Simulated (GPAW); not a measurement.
# Li K ELNES/XANES of LiPd (P-6m2) from DFT

Aim: the dependence of the Li K near-edge features of LiPd (P-6m2) on volume.

Calculated with GPAW 26.7.0; X-ray absorption from dipole matrix elements to empty bands, plane-wave PAW LDA.

**1. The starting structure**

Symmetry: P-6m2, No. 187, hexagonal system. The conventional cell has a = 2.767 Å, b = 2.767 Å, c = 4.131 Å, α = 90.00°, β = 90.00°, γ = 120.00°. Nearest to Pd lie 6 Li at 2.61 Å and 6 Pd at 2.77 Å. Nearest to Li lie 6 Pd at 2.61 Å and 6 Li at 2.77 Å. Farther neighbours are not listed.

Coordinates:

```xyz
2
Lattice="2.7673 0.0000 0.0000 -1.3837 2.3966 0.0000 0.0000 0.0000 4.1306" Properties=species:S:1:pos:R:3 pbc="T T T"
Pd    0.0000    1.5977    2.0653
Li    0.0000    0.0000    0.0000
```

**2. The field without a hole**

The ground state comes first: it tells whether the system has a gap, which decides how the excited electron is treated.

File scf.py:

```python
import numpy as np
from ase import Atoms
from ase.parallel import parprint, paropen
from gpaw import GPAW, PW, FermiDirac, Mixer, MixerDif, setup_paths
from gpaw.test import gen
setup_paths.insert(0, '.')
gen('Li', name='nch1s', xcname='LDA', corehole=(1, 0, 0), write_xml=True)
from gpaw.mpi import world
world.barrier()

atoms = Atoms('PdLi',
    cell=[[2.7673, 0, 0],
     [-1.38365, 2.3965521, 0],
     [0, 0, 4.1306]],
    scaled_positions=[[0.33333333, 0.66666667, 0.5],
     [0, 0, 0]],
    pbc=True)
atoms.calc = calc = GPAW(legacy_gpaw=True, mode=PW(500), xc='LDA', setups={1: 'nch1s'},
    kpts={'size': (10, 10, 6), 'gamma': True}, occupations=FermiDirac(0.05),
    charge=0, mixer=Mixer(0.1, 5, 50), maxiter=150,
    convergence={'density': 0.0001}, txt='scf.txt')
energy = atoms.get_potential_energy() + calc.get_reference_energy()
ef = calc.get_fermi_level()
out = dict(energy=energy, fermi=ef, forces=atoms.get_forces().tolist())
parprint(f'all-electron energy {energy:.4f} eV, Fermi level {ef:.4f} eV')
ev = np.array([[calc.get_eigenvalues(k, s) for k in range(len(calc.get_ibz_k_points()))] for s in range(calc.get_number_of_spins())])
out['homo'], out['lumo'], out['counts'] = ev[ev < ef].max(), ev[ev > ef].min(), sorted(set((ev < ef).sum((0, 2)).tolist()))
out['filled'] = (ev[:, 0] < ef).sum(1).tolist()
import json
with paropen('out.json', 'w') as f:
    json.dump(out, f)
```

Launch:

```console
$ OMP_NUM_THREADS=1 mpirun -n 2 gpaw python scf.py
```

Numbers of over 12 decimals in the logs are rounded to 6 here.

The program printed:

```text
Input parameters:
  convergence: {density: 0.0001}
  kpts: {gamma: True,
         size: (10, 10, 6)}
  maxiter: 150
  mixer: {backend: pulay,
          beta: 0.1,
          method: separate,
          nmaxold: 5,
          weight: 50}
  mode: {ecut: 500.0,
         name: pw}
  occupations: {fixmagmom: False,
                name: fermi-dirac,
                width: 0.05}
  setups: {1: nch1s}

Initialize ...

[... PAW data sets ...]

Reference energy: -137297.686902  # eV

Spin-paired calculation

[... convergence settings ...]
Symmetries present (total): 12
  [... symmetry matrices ...]

600 k-points: 10 x 10 x 6 Monkhorst-Pack grid + [1/20,1/20,1/12]
56 k-points in the irreducible part of the Brillouin zone
       k-points in crystal coordinates                weights
   0:     0.00000000    0.00000000    0.00000000          1/600
   1:     0.00000000    0.00000000    0.16666667          2/600
   2:     0.00000000    0.00000000    0.33333333          2/600
   3:     0.00000000    0.00000000    0.50000000          1/600
   4:     0.10000000    0.00000000    0.00000000          6/600
   5:     0.10000000    0.00000000    0.16666667         12/600
   6:     0.10000000    0.00000000    0.33333333         12/600
   7:     0.10000000    0.00000000    0.50000000          6/600
   8:     0.20000000   -0.10000000    0.00000000          6/600
   9:     0.20000000   -0.10000000    0.16666667         12/600
          ...
  55:     0.50000000    0.50000000    0.50000000          3/600

Wave functions: Plane wave expansion
  Cutoff energy: 500.000 eV
  Number of coefficients (min, max): 675, 717
  Pulay-stress correction: 0.000000 eV/Ang^3 (de/decut=0.000000)
  Using FFTW library
  Wavefunction extrapolation:
    Improved wavefunction reuse through dual PAW basis

Occupation numbers: Fermi-Dirac:
  width: 0.0500  # eV

Eigensolver
   Davidson(niter=2)

Densities:
  Coarse grid: 15*15*24 grid
  Fine grid: 30*30*48 grid
  Total Charge: 0.000000

Density mixing:
  Method: separate
  Backend: pulay
  Linear mixing parameter: 0.1
  old densities: 5
  Width of damping distribution: 1.1
  Damping of long wavelength oscillations: 50

[... Hamiltonian set-up ...]
Number of atoms: 2
Number of atomic orbitals: 16
Number of bands in calculation: 15
Number of valence electrons: 17
Bands to converge: occupied

... initialized

Initializing position-dependent things.

Density initialized from atomic densities
Creating initial wave functions:
  15 bands from LCAO basis set

        Pd

       Li

Atomic positions and initial magnetic moments

Positions:
   0 Pd    -0.000000    1.597701    2.065300    ( 0.0000,  0.0000,  0.0000)
   1 Li     0.000000    0.000000    0.000000    ( 0.0000,  0.0000,  0.0000)

Unit cell:
           periodic     x           y           z      points  spacing
  1. axis:    yes    2.767300    0.000000    0.000000    15     0.1598
  2. axis:    yes   -1.383650    2.396552    0.000000    15     0.1598
  3. axis:    yes    0.000000    0.000000    4.130600    24     0.1721

  Lengths:   2.767300   2.767300   4.130600
  Angles:   90.000000  90.000000 120.000000

Effective grid spacing dv^(1/3) = 0.1718

iter:   1   -11.725599
iter:   2    -9.005704   -1.08  -0.90
iter:   3    -8.158311   -0.86  -1.16
iter:   4    -8.128974   -3.05  -1.69
iter:   5    -8.091476   -2.52  -1.72
iter:   6    -8.086863   -2.84  -2.28
iter:   7    -8.086514c  -3.88  -2.57
iter:   8    -8.086221c  -3.66  -2.59
iter:   9    -8.084538c  -3.79  -2.47
iter:  10    -8.084528c  -4.82  -3.13
iter:  11    -8.084694c  -4.53  -3.17
iter:  12    -8.084532c  -5.25  -3.17
iter:  13    -8.084526c  -5.90  -3.32
[...]
iter:  17    -8.084539c  -6.78  -3.65
iter:  18    -8.084536c  -6.73  -3.73
iter:  19    -8.084541c  -6.97  -3.90
iter:  20    -8.084541c  -7.81c -4.42c

Converged after 20 iterations.

Dipole moment: (-2.725409, 1.573515, 0.000000) |e|*Ang

Energy contributions relative to reference atoms: (reference = -137297.686902)

Kinetic:         -2.636765
Potential:       -1.350832
External:        +0.000000
XC:              -3.899448
Entropy (-ST):   -0.009670
Local:           -0.192660
SIC:             +0.000000
--------------------------
Free energy:     -8.089376
Extrapolated:    -8.084541

Showing only first 2 kpts
 Kpt  Band  Eigenvalues  Occupancy
  0     6      2.91909    2.00000
  0     7      4.46890    2.00000
  0     8      4.46890    2.00000
  0     9      6.75149    0.00000

  1     6      2.92268    2.00000
  1     7      4.45533    2.00000
  1     8      4.45533    2.00000
  1     9      6.00746    0.00019

Fermi level: 5.54520

No gap
No difference between direct/indirect transitions

Forces in eV/Ang:
  0 Pd    0.00000    0.00000    0.00000
  1 Li   -0.00000   -0.00000    0.00000
Scalar-relativistic atomic LDA calculation for Li (Lithium, Z=3)
Core hole in 1s state (1s occupation: 2.0)
300 radial gridpoints.
|------------------------------------------------|
|------------------------------------------------|
[... the atom generator's iteration count ...]

Energy contributions:
-------------------------
Kinetic:       +7.239206
XC:            -1.652020
Potential:    -12.922674
-------------------------
Total:         -7.335488

state      eigenvalue         ekin         rmax
-----------------------------------------------
1s^2.0 :    -1.878344     3.502985        0.365
2s^1.0 :    -0.105610     0.233235        3.124
2p^0.0 :    -0.041382     0.137004        3.898
-----------------------------------------------
(units: Bohr and Hartree)

Generating PAW setup
Kinetic energy of the core from tauc = 7.006868
Cutoffs:
rc(s)=2.000
rc(p)=2.000
rc(d)=2.000
rc(vbar)=1.800
rc(comp)=2.000
rc(nct)=2.000

Kinetic energy of the core states: 7.005971
Charge: 0.0
Core electrons: 2.0
Valence electrons: 1.0
Pseudo-core charge: 0.168869
Shape function alpha=2.500
Pseudo-electron charge 1.164086
state    eigenvalue         norm
--------------------------------
2s(1) :    -0.105610     0.995217
*s    :     0.894390
2p(0) :    -0.041382     0.995581
*p    :     0.958618
*d    :     0.000000
--------------------------------

Diagonalizing with gridspacing h=0.050

state   all-electron     PAW
-------------------------------
2s:      -0.105610    -0.105589
2p:      -0.041382    -0.041286
*d:                    0.026692
*f:                    0.061621
-------------------------------
all-electron energy -137305.7714 eV, Fermi level 5.5452 eV
```

Wall time 10 s (2 MPI ranks of Arm Neoverse V1, shared host); peak memory 0.17 GiB.

The mesh shows no gap, so the system is treated as a metal and the core electron is put at the Fermi level (neutral cell).

**3. Reference energy of the supercell**

The photon energy needs a difference of total energies, so the cell and mesh of the coming hole run are first run without a hole.

Changes to scf.py since step 2:

```diff
@@ -10,11 +10,25 @@
 
-atoms = Atoms('PdLi',
-    cell=[[2.7673, 0, 0],
-     [-1.38365, 2.3965521, 0],
-     [0, 0, 4.1306]],
-    scaled_positions=[[0.33333333, 0.66666667, 0.5],
-     [0, 0, 0]],
+atoms = Atoms('Pd8Li8',
+    cell=[[0, -4.7931042, -4.1306],
+     [0, 4.7931042, -4.1306],
+     [5.5346, 0, 4.1306]],
+    scaled_positions=[[0.58333333, 0.91666667, 0],
+     [0.08333333, 0.41666667, 0],
+     [0.83333333, 0.16666667, 0.5],
+     [0.45833333, 0.29166667, 0.25],
+     [0.20833333, 0.04166667, 0.75],
+     [0.33333333, 0.66666667, 0.5],
+     [0.95833333, 0.79166667, 0.25],
+     [0.70833333, 0.54166667, 0.75],
+     [0, 0, 0],
+     [0.5, 0.5, 0],
+     [0.25, 0.25, 0.5],
+     [0.875, 0.375, 0.25],
+     [0.625, 0.125, 0.75],
+     [0.75, 0.75, 0.5],
+     [0.375, 0.875, 0.25],
+     [0.125, 0.625, 0.75]],
     pbc=True)
-atoms.calc = calc = GPAW(legacy_gpaw=True, mode=PW(500), xc='LDA', setups={1: 'nch1s'},
-    kpts={'size': (10, 10, 6), 'gamma': True}, occupations=FermiDirac(0.05),
+atoms.calc = calc = GPAW(legacy_gpaw=True, mode=PW(500), xc='LDA', setups={8: 'nch1s'},
+    kpts={'size': (3, 3, 3), 'gamma': True}, occupations=FermiDirac(0.1),
     charge=0, mixer=Mixer(0.1, 5, 50), maxiter=150,
```

The program printed:

```text
Input parameters:
  convergence: {density: 0.0001}
  kpts: {gamma: True,
         size: (3, 3, 3)}
  maxiter: 150
  mixer: {backend: pulay,
          beta: 0.1,
          method: separate,
          nmaxold: 5,
          weight: 50}
  mode: {ecut: 500.0,
         name: pw}
  occupations: {fixmagmom: False,
                name: fermi-dirac,
                width: 0.1}
  setups: {8: nch1s}

Initialize ...

[...]
<dir> UserWarning: Initial realspace grid (35,35,36) inconsistent with symmetries.
  warnings.warn(
<dir> UserWarning: Using symmetrized grid: (36,36,36).

  warnings.warn('Using symmetrized grid: ({},{},{}).\n'.format(*N_c))
<dir> UserWarning: Initial realspace grid (35,35,36) inconsistent with symmetries.
  warnings.warn(
<dir> UserWarning: Using symmetrized grid: (36,36,36).

  warnings.warn('Using symmetrized grid: ({},{},{}).\n'.format(*N_c))
all-electron energy -1098446.2873 eV, Fermi level 5.6926 eV
[key lines of the parts left out:]
Converged after 16 iterations.
Dipole moment: (-0.000000, -0.682836, -0.000000) |e|*Ang
Free energy:    -64.862129
Fermi level: 5.69261
```

Wall time 76 s (2 MPI ranks); peak memory 0.36 GiB.

Reference energy: -1098446.287 eV with the cores included.

(Part 1 of 3 ends here.)

[Banner, clock and machine lines of the logs are left out without a mark of their own.]

[Logs are printed without paths, hosts, clocks, repeated set-up lines and the standing remarks that a program may print on its own settings, such as how far it seeks lower states.]

[Hosts, paths, dates, database ids (printed as entryN), source tags and the programs' standing remarks are cut or masked in the printed files.]

[Lists of maxima count a maximum above −3 eV only where it reaches 4 % of the highest in the window and stands out from its surroundings by 2 % of it (1.5 % where it reaches 55 %); shoulders and weaker maxima are passed over, and of the rest the first, up to two pre-edge ones and the few strongest are named.]
